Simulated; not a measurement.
# Surface bands of Cu(111), 13 layers

Aim: the slab bands of Cu(111), 13 layers, with their weight on the outer layers.

Main program and level: unnamed code; plane-wave DFT, LDA, built-in PAW, in the first sound run; inputs show where later runs differ.

**Measured values to reproduce.**

For Cu (clean (111) face, a compiled value), “Anisotropic work function of elemental crystals” (2019, arxiv:1902.07811) quotes earlier work: work function (clean (111) face, a compiled value) 4.9 eV.

**1. The starting structure**

The cell holds 13 atoms: 13 Cu. Cell: a = 2.553 Å, b = 2.553 Å, c = 43.011 Å, α = 90.0°, β = 90.0°, γ = 60.0°. Vacuum lies along c.

**2. Relaxing the slab**

The structure is relaxed first, because levels and dipoles at a surface follow the positions of the outer atoms.

Input file input.yaml:

```yaml
crystal:
  lattice:
    - [2.5526554801, 0.0, 0.0]
    - [1.27632774, 2.2106644929, 0.0]
    - [0.0, 0.0, 43.0108136613]
  atoms:
    - { symbol: Cu, position: [0.0, 0.0, 0.2092497034] }
    - { symbol: Cu, position: [0.3333333333, 0.3333333333, 0.2577080861] }
    - { symbol: Cu, position: [0.6666666667, 0.6666666667, 0.3061664689] }
    - { symbol: Cu, position: [0.0, 0.0, 0.3546248517] }
    - { symbol: Cu, position: [0.3333333333, 0.3333333333, 0.4030832345] }
    - { symbol: Cu, position: [0.6666666667, 0.6666666667, 0.4515416172] }
    - { symbol: Cu, position: [0.0, 0.0, 0.5] }
    - { symbol: Cu, position: [0.3333333333, 0.3333333333, 0.5484583828] }
    - { symbol: Cu, position: [0.6666666667, 0.6666666667, 0.5969167655] }
    - { symbol: Cu, position: [0.0, 0.0, 0.6453751483] }
    - { symbol: Cu, position: [0.3333333333, 0.3333333333, 0.6938335311] }
    - { symbol: Cu, position: [0.6666666667, 0.6666666667, 0.7422919139] }
    - { symbol: Cu, position: [0.0, 0.0, 0.7907502966] }
kpoints:
  mp_grid: { grid: [18, 18, 1] }
hamiltonian:
  xc: lda
scf:
  occupations: { method: fermi_dirac, width: 0.1 }
  convergence: { dr2_threshold: 1.0e-08 }
efield:
  axis: 3
  dipole_correction: true
  ramp_position: 0.97
  ramp_width: 0.06
relax:
  f_tol: 0.01
  max_steps: 60
  constraints: [{ sites: [3, 4, 5, 6, 7, 8, 9] }]
output:
  write_potential: true
  write_density: true
  volumetric_format: npy
```

On the command line:

```bash
> dft run input.yaml --threads 4 --pin off --max-ram 12288MiB --backend cpu --events-out ev --progress --plain --runs-dir out
```

Numbers of over 12 decimals in the logs are rounded to 6 here.

Log:

```text
Engine: dft, aarch64-unknown-linux-gnu
Pseudopotentials: kind: paw
Pseudopotential: Cu, paw, valence charge 19, recommended cutoff 420 eV (normal), Cu.paw
Functional definition: SPW92
  exchange = slater_x
  correlation = pw_c
Crystal: 13 atoms, lattice volume = 242.713 Å³
Basis set: ecut = 420 eV, 4841 PW (Γ)
Bands: 149, of which v1, the nominal top of the filled ones, is band 124 counted from 1 (123 counted from 0)
Symmetry: 6 space group operations
k-points: 37 of 324 (time reversal used)
Non-local potential: Cu, projectors of the file, l = 0: 3, l = 1: 2, l = 2: 3, l = 3: 1
PAW form: soft (Blöchl's): semilocal exchange-correlation on the pseudo side does not see the compensation charge
PAW frozen core: Cu, regenerated for the run's functional, and the local potential with it (the file was generated under x = pbe(κ = 0.804, μ = 0.219515), c = pbe(β = 0.066725))
PAW one-centre angular grid: Cu, 590 points (default); XC on 64 Gauss nodes
Initial density: superposition of atomic densities (neutral atoms: chi_scale 0, normalization atom), corrected by the library's trained network
Initial wavefunctions: pseudopotential atomic-orbital guess
Functional: x = slater, c = lda
SCF iter   1: F=—  HF=-85222.786884 eV  |F-HF|=—  |Δ(HF+E_count)|=         —  Δρ=1.91e-2  dr2=5.75e-1  ethr=1.77e-3  p=0.000 e·Å  D=3.24e-13 V/Å  ΔV_dip=-0.00 eV  dr2_dipole=1.29e-7  V_vac-E_F(+/−)=5.06/5.06 eV  ⟨swp⟩=6.1  Hψ=20849  notcnv=0  defer=288
efield: sawtooth ramp at fractional position 0.9700 (set: `efield.ramp_position`, or a place that a band, a saddle search or an elastic batch's reference lends), width 0.0600; the density the first Hamiltonian is built on has a dipole p = 0.000 e·Å; the dipole correction subtracts the counter field D = 3.24e-13 V/Å, which shifts the + side's vacuum level by -0.00 eV against the − side's; the planar-averaged density in the ramp window peaks in size at 7.2e-5 e/Å³
preconditioner: auto → LDOS  [metal: Δε(μ)=0.005 eV  Ē_g=9.592 eV  σ=0.100 eV  W_gap=0.01  n_scr=36 (ndim 8)  ℏωp=28.5 eV  f_vac=0.357  D(μ)=4.29/eV (n_scr^D=24)  β→1.0]
SCF iter   2: F=—  HF=-85223.767090 eV  |F-HF|=—  |Δ(HF+E_count)|=   9.80e-1  Δρ=5.50e-2  dr2=3.93e0  ethr=2.33e-4  p=0.000 e·Å  D=9.49e-7 V/Å  ΔV_dip=-0.00 eV  dr2_dipole=1.01e-7  V_vac-E_F(+/−)=5.34/5.34 eV  ⟨swp⟩=3.0  Hψ=13592  notcnv=0  defer=463  recentre
SCF iter   3: F=—  HF=-85222.691839 eV  |F-HF|=—  |Δ(HF+E_count)|=    1.08e0  Δρ=2.88e-3  dr2=1.81e-2  ethr=2.33e-4  p=0.000 e·Å  D=5.50e-7 V/Å  ΔV_dip=-0.00 eV  dr2_dipole=4.35e-8  V_vac-E_F(+/−)=5.15/5.15 eV  ⟨swp⟩=2.8  Hψ=11423  notcnv=0  defer=464
SCF iter   4: F=—  HF=-85222.688640 eV  |F-HF|=—  |Δ(HF+E_count)|=   3.20e-3  Δρ=7.20e-4  dr2=1.13e-3  ethr=7.31e-6  p=-0.000 e·Å  D=-6.82e-8 V/Å  ΔV_dip=0.00 eV  dr2_dipole=2.29e-9  V_vac-E_F(+/−)=5.16/5.16 eV  ⟨swp⟩=2.5  Hψ=8629  notcnv=0  defer=464
SCF iter   5: F=—  HF=-85222.688519 eV  |F-HF|=—  |Δ(HF+E_count)|=   1.21e-4  Δρ=2.95e-4  dr2=2.11e-4  ethr=4.56e-7  p=0.000 e·Å  D=1.92e-7 V/Å  ΔV_dip=-0.00 eV  dr2_dipole=1.83e-9  V_vac-E_F(+/−)=5.16/5.16 eV  ⟨swp⟩=2.5  Hψ=9233  notcnv=0  defer=464
SCF iter   6: F=—  HF=-85222.688510 eV  |F-HF|=—  |Δ(HF+E_count)|=   9.73e-6  Δρ=8.26e-5  dr2=2.41e-5  ethr=8.56e-8  p=0.000 e·Å  D=9.82e-8 V/Å  ΔV_dip=-0.00 eV  dr2_dipole=7.15e-10  V_vac-E_F(+/−)=5.17/5.17 eV  ⟨swp⟩=2.1  Hψ=7367  notcnv=0  defer=464
SCF iter   7: F=—  HF=-85222.688516 eV  |F-HF|=—  |Δ(HF+E_count)|=   6.44e-6  Δρ=6.73e-5  dr2=9.56e-6  ethr=9.76e-9  p=-0.000 e·Å  D=-1.26e-8 V/Å  ΔV_dip=0.00 eV  dr2_dipole=6.40e-11  V_vac-E_F(+/−)=5.17/5.17 eV  ⟨swp⟩=2.1  Hψ=7609  notcnv=0  defer=464
SCF iter   8: F=—  HF=-85222.688574 eV  |F-HF|=—  |Δ(HF+E_count)|=   5.82e-5  Δρ=1.65e-5  dr2=9.21e-7  ethr=3.87e-9  p=0.000 e·Å  D=1.49e-8 V/Å  ΔV_dip=-0.00 eV  dr2_dipole=2.95e-13  V_vac-E_F(+/−)=5.17/5.17 eV  ⟨swp⟩=2.1  Hψ=7423  notcnv=0  defer=464
SCF iter   9: F=—  HF=-85222.688574 eV  |F-HF|=—  |Δ(HF+E_count)|=   3.04e-7  Δρ=1.10e-5  dr2=2.70e-7  ethr=3.73e-10  p=-0.000 e·Å  D=-3.82e-9 V/Å  ΔV_dip=0.00 eV  dr2_dipole=2.96e-12  V_vac-E_F(+/−)=5.17/5.17 eV  ⟨swp⟩=2.5  Hψ=9622  notcnv=0  defer=464
SCF iter  10: F=—  HF=-85222.688574 eV  |F-HF|=—  |Δ(HF+E_count)|=   3.11e-8  Δρ=7.53e-6  dr2=1.60e-7  ethr=1.09e-10  p=0.000 e·Å  D=8.81e-9 V/Å  ΔV_dip=-0.00 eV  dr2_dipole=1.74e-13  V_vac-E_F(+/−)=5.17/5.17 eV  ⟨swp⟩=2.6  Hψ=9699  notcnv=0  defer=464
SCF iter  11: F=—  HF=-85222.688574 eV  |F-HF|=—  |Δ(HF+E_count)|=   2.96e-8  Δρ=2.79e-6  dr2=3.70e-8  ethr=6.47e-11  p=0.000 e·Å  D=2.03e-9 V/Å  ΔV_dip=-0.00 eV  dr2_dipole=6.22e-14  V_vac-E_F(+/−)=5.17/5.17 eV  ⟨swp⟩=2.0  Hψ=6243  notcnv=0  defer=464
SCF iter  12: F=—  HF=-85222.688574 eV  |F-HF|=—  |Δ(HF+E_count)|=   2.76e-9  Δρ=1.13e-6  dr2=1.10e-8  ethr=4.05e-12  p=-0.000 e·Å  D=-1.57e-10 V/Å  ΔV_dip=0.00 eV  dr2_dipole=9.10e-15  V_vac-E_F(+/−)=5.17/5.17 eV  ⟨swp⟩=9.2  Hψ=35467  notcnv=0
SCF iter  13: F=-85222.688574 eV  HF=-85222.688574 eV  |F-HF|=4.34e-9  |Δ(HF+E_count)|=  8.59e-10  Δρ=5.95e-7  dr2=2.27e-9  ethr=4.05e-12  p=-0.000 e·Å  D=-9.78e-11 V/Å  ΔV_dip=0.00 eV  dr2_dipole=1.59e-14  V_vac-E_F(+/−)=5.17/5.17 eV  ⟨swp⟩=7.4  Hψ=30350  notcnv=0
SCF 1 converged in 13 iterations: F = -85222.688574 eV  dr2 = 2.27e-9
  greatest PAW one-centre occupation: 1.000 electrons in one spin orbital (limit 2), on the Cu atom at site 0 (counted from 0), in its partial waves of l = 0
relax step   1: F+E_penalty+E_count = -85222.68857447 eV  Δ(F+E_penalty+E_count) = +0.000e0 eV  max|allowed force component| = 4.935e-1 eV/Å  Δτ_max = 0.0000 Å  (13 SCF iters, accepted)
Initial density: handed on by an earlier stage of this run
Initial wavefunctions: those handed on with the density
iter 1 solved again at ethr=2.69e-4 eV; its pass at ethr=3.10e-3 eV (dr2=6.64e-1 eV) is discarded
SCF iter   1: F=—  HF=-85222.918019 eV  |F-HF|=—  |Δ(HF+E_count)|=         —  Δρ=1.67e-2  dr2=5.58e-1  ethr=2.69e-4  p=-0.000 e·Å  D=-9.75e-11 V/Å  ΔV_dip=0.00 eV  dr2_dipole=2.44e-10  V_vac-E_F(+/−)=5.15/5.15 eV  ⟨swp⟩=1.8  Hψ=21536  notcnv=0  defer=401
efield: sawtooth ramp at fractional position 0.9700 (set: `efield.ramp_position`, or a place that a band, a saddle search or an elastic batch's reference lends), width 0.0600; the density the first Hamiltonian is built on has a dipole p = -0.000 e·Å; the dipole correction subtracts the counter field D = -9.75e-11 V/Å, which shifts the + side's vacuum level by +0.00 eV against the − side's; the planar-averaged density in the ramp window peaks in size at 8.4e-6 e/Å³
[...]
SCF iter   1: F=—  HF=-85222.848591 eV  |F-HF|=—  |Δ(HF+E_count)|=         —  Δρ=4.47e-4  dr2=2.87e-4  ethr=9.47e-7  p=0.000 e·Å  D=5.25e-9 V/Å  ΔV_dip=-0.00 eV  dr2_dipole=3.43e-13  V_vac-E_F(+/−)=5.10/5.10 eV  ⟨swp⟩=3.9  Hψ=10420  notcnv=0  defer=470
efield: sawtooth ramp at fractional position 0.9700 (set: `efield.ramp_position`, or a place that a band, a saddle search or an elastic batch's reference lends), width 0.0600; the density the first Hamiltonian is built on has a dipole p = 0.000 e·Å; the dipole correction subtracts the counter field D = 5.25e-9 V/Å, which shifts the + side's vacuum level by -0.00 eV against the − side's; the planar-averaged density in the ramp window peaks in size at 2.1e-5 e/Å³
preconditioner: auto → LDOS  [metal: Δε(μ)=0.018 eV  Ē_g=9.856 eV  σ=0.100 eV  W_gap=0.04  n_scr=36 (ndim 8)  ℏωp=28.5 eV  f_vac=0.372  D(μ)=4.00/eV (n_scr^D=22)  β→1.0]
SCF iter   2: F=—  HF=-85222.848521 eV  |F-HF|=—  |Δ(HF+E_count)|=   7.07e-5  Δρ=3.85e-4  dr2=2.64e-4  ethr=1.16e-7  p=-0.000 e·Å  D=-3.89e-8 V/Å  ΔV_dip=0.00 eV  dr2_dipole=5.33e-12  V_vac-E_F(+/−)=5.11/5.11 eV  ⟨swp⟩=2.7  Hψ=10894  notcnv=0  defer=470
SCF iter   3: F=—  HF=-85222.848523 eV  |F-HF|=—  |Δ(HF+E_count)|=   2.13e-6  Δρ=4.26e-4  dr2=3.09e-4  ethr=1.07e-7  p=-0.000 e·Å  D=-1.91e-8 V/Å  ΔV_dip=0.00 eV  dr2_dipole=2.00e-13  V_vac-E_F(+/−)=5.10/5.10 eV  ⟨swp⟩=2.7  Hψ=9463  notcnv=0  defer=470
SCF iter   4: F=—  HF=-85222.848466 eV  |F-HF|=—  |Δ(HF+E_count)|=   5.71e-5  Δρ=1.64e-4  dr2=4.45e-5  ethr=1.07e-7  p=-0.000 e·Å  D=-1.50e-8 V/Å  ΔV_dip=0.00 eV  dr2_dipole=2.50e-12  V_vac-E_F(+/−)=5.10/5.10 eV  ⟨swp⟩=2.0  Hψ=6917  notcnv=0  defer=470
SCF iter   5: F=—  HF=-85222.848469 eV  |F-HF|=—  |Δ(HF+E_count)|=   3.63e-6  Δρ=5.04e-5  dr2=4.26e-6  ethr=1.80e-8  p=-0.000 e·Å  D=-1.27e-8 V/Å  ΔV_dip=0.00 eV  dr2_dipole=1.63e-12  V_vac-E_F(+/−)=5.10/5.10 eV  ⟨swp⟩=2.0  Hψ=7674  notcnv=0  defer=470
SCF iter   6: F=—  HF=-85222.848526 eV  |F-HF|=—  |Δ(HF+E_count)|=   5.69e-5  Δρ=6.51e-6  dr2=9.81e-8  ethr=1.73e-9  p=-0.000 e·Å  D=-1.28e-8 V/Å  ΔV_dip=0.00 eV  dr2_dipole=7.67e-14  V_vac-E_F(+/−)=5.10/5.10 eV  ⟨swp⟩=2.1  Hψ=9079  notcnv=0  defer=470
SCF iter   7: F=—  HF=-85222.848526 eV  |F-HF|=—  |Δ(HF+E_count)|=   1.35e-7  Δρ=2.77e-6  dr2=2.25e-8  ethr=3.97e-11  p=-0.000 e·Å  D=-4.24e-9 V/Å  ΔV_dip=0.00 eV  dr2_dipole=9.29e-14  V_vac-E_F(+/−)=5.10/5.10 eV  ⟨swp⟩=2.9  Hψ=9785  notcnv=0  defer=470
SCF iter   8: F=—  HF=-85222.848526 eV  |F-HF|=—  |Δ(HF+E_count)|=   2.86e-8  Δρ=1.91e-6  dr2=1.35e-8  ethr=4.05e-12  p=-0.000 e·Å  D=-8.91e-9 V/Å  ΔV_dip=0.00 eV  dr2_dipole=2.00e-14  V_vac-E_F(+/−)=5.10/5.10 eV  ⟨swp⟩=9.1  Hψ=35715  notcnv=0
SCF iter   9: F=-85222.848526 eV  HF=-85222.848526 eV  |F-HF|=2.02e-9  |Δ(HF+E_count)|=   3.58e-9  Δρ=1.02e-6  dr2=2.68e-9  ethr=4.05e-12  p=0.000 e·Å  D=4.24e-9 V/Å  ΔV_dip=-0.00 eV  dr2_dipole=4.70e-13  V_vac-E_F(+/−)=5.10/5.10 eV  ⟨swp⟩=8.4  Hψ=34339  notcnv=0
SCF 5 converged in 9 iterations: F = -85222.848526 eV  dr2 = 2.68e-9
  greatest PAW one-centre occupation: 1.000 electrons in one spin orbital (limit 2), on the Cu atom at site 12 (counted from 0), in its partial waves of l = 0
relax step   5: F+E_penalty+E_count = -85222.84852628 eV  Δ(F+E_penalty+E_count) = -5.812e-5 eV  max|allowed force component| = 4.748e-5 eV/Å  Δτ_max = 0.0049 Å  (9 SCF iters, accepted)
NSCF: frozen V_eff on 37 k-points
the band table was solved once a step of the walk had ended and its energy, with any forces and stress, was formed, with the checks that follow a solve (24511 applications of the Hamiltonian). They found nothing against the state; the energy, forces and stress were not computed again (output.eigenvalues in the input reference)
WARN: The output density's exchange-correlation potential varies sharply where the density is thin. Do not read a vacuum level from v_tot or v_xc, or from such a field of the output density. On a cell that repeats whose density bears no net charge and no dipole along the vacuum's axis use v_es (v_loc + v_h of the components); under efield.dipole_correction with no amplitude use v_es + v_field, which holds any externa [...]
SCF converged after 9 iterations
Free energy (F): -85222.848526 eV
Harris-Foulkes:  -85222.848526 eV  (|F-HF|=2.02e-9)
Internal energy: -85222.717811 eV  (E = F + TS)
E sigma→0 (E₀):  -85222.783169 eV
Entropy (-TS):   -0.130715 eV (-10.055 meV/atom)
Fermi energy:    8.480181 eV
Dipole field:    D = 0.000001 V/Å  (p = 0.000001 e·Å, saw-weighted, corrected)
Work function:   Φ+ = 5.1028 eV   Φ− = 5.1028 eV
Levels:          The Fermi level and band energies are counted from a zero that moves with the ramp; work functions are not
--- Per-component energies (eV) ---
  E_band       = -6677.398687
  E_kinetic    = 3909.534273
  E_local      = -1078025.553669  (includes V_loc(G=0)·N_el)
  E_nonlocal   = 5123.994281
  E_hartree    = 534846.865426
  E_xc         = -1159.186478
  E_vxc        = -1503.404651  (∫ρ·V_xc dr)
  E_paw        = -20711.768912  (= ΣΔE_a)
  E_vpaw       = -5875.735264  (= ΣTr[D̂ρ^β])
  E_aug_tail   = 0.002671  (compensation charges beyond the density's cutoff)
  E_efield     = 0.000000  (sawtooth field / dipole correction)
  E_vefield    = 0.000000  (∫n·V_field dr)
  E_ewald      = 470787.549016
  E_core_change = 5.845581  (= ΣΔE_core)
  E_smearing   = -0.130715  (= −TS)
  E_closure    = -0.000000  (closes the sum)
  Σ components = -85222.848526   (vs F -85222.848526, Δ=0.00e0)
--- Forces (eV/Å), atoms counted from 1 ---
  atom   1  Cu     0.00000000    -0.00000000    -0.00004748
  atom   2  Cu     0.00000000     0.00000000     0.00003187
  atom   3  Cu     0.00000000     0.00000000     0.00002776
  atom   4  Cu     0.00000000    -0.00000000     0.40321119
  atom   5  Cu     0.00000000    -0.00000000     0.02383391
  atom   6  Cu     0.00000000    -0.00000000     0.00232222
  atom   7  Cu    -0.00000000     0.00000000    -0.00000003
  atom   8  Cu    -0.00000000     0.00000000    -0.00232221
  atom   9  Cu    -0.00000000     0.00000000    -0.02383388
  atom  10  Cu    -0.00000000     0.00000000    -0.40321115
  atom  11  Cu    -0.00000000    -0.00000000    -0.00002777
  atom  12  Cu    -0.00000000    -0.00000000    -0.00003189
  atom  13  Cu    -0.00000000     0.00000000     0.00004714
  max |Σ_I F_I| component: 3.31e-7 eV/Å
--- Band table (eV; the first three rows and the last of 37) ---
  k-point 0: bands = [... 120 lower, 6.7039, 6.7039, 6.8014, 6.8014, 6.8665, 6.8665, 6.8756, 6.8756, ... 21 higher]
  k-point 1: bands = [... 120 lower, 6.6689, 6.7066, 6.7196, 6.8042, 6.8482, 6.8692, 6.8785, 7.1110, ... 21 higher]
  k-point 2: bands = [... 120 lower, 6.6700, 6.7137, 6.8115, 6.8767, 6.8866, 6.9070, 7.2183, 7.6455, ... 21 higher]
  k-point 36: bands = [... 120 lower, 11.6600, 11.7261, 11.7261, 11.8237, 11.9062, 11.9062, 11.9717, 12.0933, ... 21 higher]
--- Relaxed structure (5 steps of the walk, 5 accepted, 0 SCFs on fresh bases) ---
  F+E_penalty+E_count = -85222.84852628 eV   max|allowed force component| = 4.748e-5 eV/Å
  atoms:
    - { symbol: Cu, position: [9.25137342706857e-18, -4.625686713534277e-18, 0.216668] }
    - { symbol: Cu, position: [0.333333, 0.333333, 0.262323] }
    - { symbol: Cu, position: [0.666667, 0.666667, 0.308458] }
    - { symbol: Cu, position: [0.0, 0.0, 0.354625] }
    - { symbol: Cu, position: [0.333333, 0.333333, 0.4030832345] }
    - { symbol: Cu, position: [0.666667, 0.666667, 0.4515416172] }
    - { symbol: Cu, position: [0.0, 0.0, 0.5] }
    - { symbol: Cu, position: [0.333333, 0.333333, 0.5484583828] }
    - { symbol: Cu, position: [0.666667, 0.666667, 0.5969167655] }
    - { symbol: Cu, position: [0.0, 0.0, 0.6453751483] }
    - { symbol: Cu, position: [0.333333, 0.333333, 0.691542] }
    - { symbol: Cu, position: [0.666667, 0.666667, 0.737677] }
    - { symbol: Cu, position: [-9.25137316328593e-18, 4.625686581642956e-18, 0.783332] }
```

Elapsed: 8.9 min, on 4 threads of Arm Neoverse N1, shared host; peak memory 1.6 GiB.

The steps of the relaxation:

```tsv
step	energy less that of the first step (eV)	largest force component (eV/Å)
1	0.0000	0.4935
2	-0.1050	0.3194
3	-0.1595	0.0454
4	-0.1599	0.0135
5	-0.1600	0.0000
```

The run keeps the 6 symmetry operations that it works with, so distortions that break them were not tested.

The atoms that moved most (Å):

```tsv
atom	dx	dy	dz	length
Cu1	0.000	0.000	0.319	0.319
Cu13	0.000	0.000	-0.319	0.319
Cu2	0.000	0.000	0.199	0.199
Cu12	0.000	0.000	-0.199	0.199
Cu3	0.000	0.000	0.099	0.099
Cu11	0.000	0.000	-0.099	0.099
```

The relaxed structure:

```cif
data_structure
_symmetry_space_group_name_H-M 'P 1'
_symmetry_Int_Tables_number 1
_cell_length_a 2.5527
_cell_length_b 2.5527
_cell_length_c 43.0108
_cell_angle_alpha 90.000
_cell_angle_beta 90.000
_cell_angle_gamma 60.000
_cell_volume 242.71
loop_
_atom_site_label
_atom_site_type_symbol
_atom_site_fract_x
_atom_site_fract_y
_atom_site_fract_z
_atom_site_occupancy
Cu1 Cu 0.00000 0.00000 0.21667 1
Cu2 Cu 0.33333 0.33333 0.26232 1
Cu3 Cu 0.66667 0.66667 0.30846 1
Cu4 Cu 0.00000 0.00000 0.35462 1
Cu5 Cu 0.33333 0.33333 0.40308 1
Cu6 Cu 0.66667 0.66667 0.45154 1
Cu7 Cu 0.00000 0.00000 0.50000 1
Cu8 Cu 0.33333 0.33333 0.54846 1
Cu9 Cu 0.66667 0.66667 0.59692 1
Cu10 Cu 0.00000 0.00000 0.64538 1
Cu11 Cu 0.33333 0.33333 0.69154 1
Cu12 Cu 0.66667 0.66667 0.73768 1
Cu13 Cu 0.00000 0.00000 0.78333 1
```

Numbers from this step:

- energy at zero smearing: -85222.7832 eV
- work function, upper face: 5.103 eV

The relaxation took 5 steps and lowered the energy by 0.16 eV; the largest force on the free atoms ends at 4.7e-5 eV/Å.

The work function of the upper face is 5.10 eV.

(Continued in part 2 of 3.)

[Logs are printed without paths, hosts, clocks, repeated set-up lines and the standing remarks that a program may print on its own settings, such as how far it seeks lower states.]

[Hosts, paths, dates, database ids (printed as entryN), source tags and the programs' standing remarks are cut or masked in the printed files.]

[Maps of the electrostatic potential energy from the program leave out the sawtooth potential of an applied field or a dipole correction, so their vacuum need not be flat; planar profiles and work functions include it.]
